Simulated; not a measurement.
The crystal is NaNbO3 (Lueshite).

```xyz
10
Lattice="2.7428 1.5836 4.5767 -2.7428 1.5836 4.5767 0.0000 -3.1671 4.5767" Properties=species:S:1:pos:R:3 pbc="T T T"
Na    0.0000    0.0000    0.0268
Na    0.0000    0.0000    6.8919
Nb    0.0000    0.0000   10.1533
Nb    0.0000    0.0000    3.2883
O     1.5307    0.4782    8.8036
O    -0.3512   -1.5648    8.8036
O    -1.1795    1.0865    8.8036
O     1.2121    2.0618    6.5152
O    -2.3916    0.0188    6.5152
O     1.1795   -2.0806    6.5152
```

Geometry: measured cell, ions relaxed with LDA. The runs that relaxed it are not among those shown. PAW set soft_2, made with PBE.

Gaps computed with an electronic-structure code without a self-energy: LDA 2.72 eV, LDA+SOC 2.69 eV, HSE06 4.15 eV and PBE0 4.91 eV.

Question: Estimate the G0W0@LDA gap with 4×4×4 mesh, 654 empty bands, screening to 180 eV, default PAW files.

About 4.29 eV: on its mesh the run moves the gap from 2.72 eV by +1.57 eV. Among the scalar-relativistic levels given, HSE06 is nearest (−0.14 eV). Bands and cutoff are finite, so the gap is not at the basis limit. The miss can reach some tenths of an eV and take either sign; the mesh is an error of its own. The many-body steps are scalar-relativistic: spin-orbit coupling is not in them.

Wall times in the study that this comes from, which may hold more runs than are used here (NaNbO3, 10 atoms), all on 1 × NVIDIA H100 80GB HBM3 (shared by up to 6 runs) with 3 threads of AMD EPYC 7R13 (Zen 3), shared host:

| run | level | k-mesh | cutoff | empty bands | screening cutoff | frequencies | runs | wall time |
| --- | --- | --- | --- | --- | --- | --- | --- | --- |
| SCF and bands | LDA | 6×6×6 | 420 eV | – | – | – | 1 | 8.6 s |
| G0W0 | LDA | 2×2×2 to 4×4×4 | 420 eV to 930 eV | 107 to 969 | 54 eV to 234 eV | contour deformation; plasmon pole | 8 | 9.4 s to 3.7 min each |
| SCF and bands | HSE06 | 4×4×4 | 420 eV | – | – | – | 1 | 24 s |
| SCF and bands | LDA, spin-orbit | 6×6×6 | 420 eV | – | – | – | 1 | 12 s |
| G0W0 | HSE06 | 4×4×4 | 420 eV | 654 | 180 eV | contour deformation | 1 | 2.9 min |
| SCF and optical response | LDA | 6×6×6 | 420 eV | – | – | – | 1 | 52 s |
| dielectric response | LDA | 6×6×6 | 420 eV | – | – | – | 1 | 77 s |
| SCF and bands | PBE0 | 4×4×4 | 420 eV | – | – | – | 1 | 34 s |
| G0W0 | PBE0 | 4×4×4 | 420 eV | 654 | 180 eV | contour deformation | 1 | 2.4 min |

[Paths, hosts, dates, memory and timing lines, banners, echoed tables and standing remarks are left out of the program output.]

[Logs are printed without paths, hosts, clocks, repeated set-up lines and the standing remarks that a program may print on its own settings, such as how far it seeks lower states.]

[Runs of the session that timed out or met a known fault of the program may be left out.]

[Cells called generated may have been cut or substituted from an entry of the Crystallography Open Database or the Materials Project.]

[Hosts, paths, dates, database ids (printed as entryN), source tags and the programs' standing remarks are cut or masked in the printed files.]
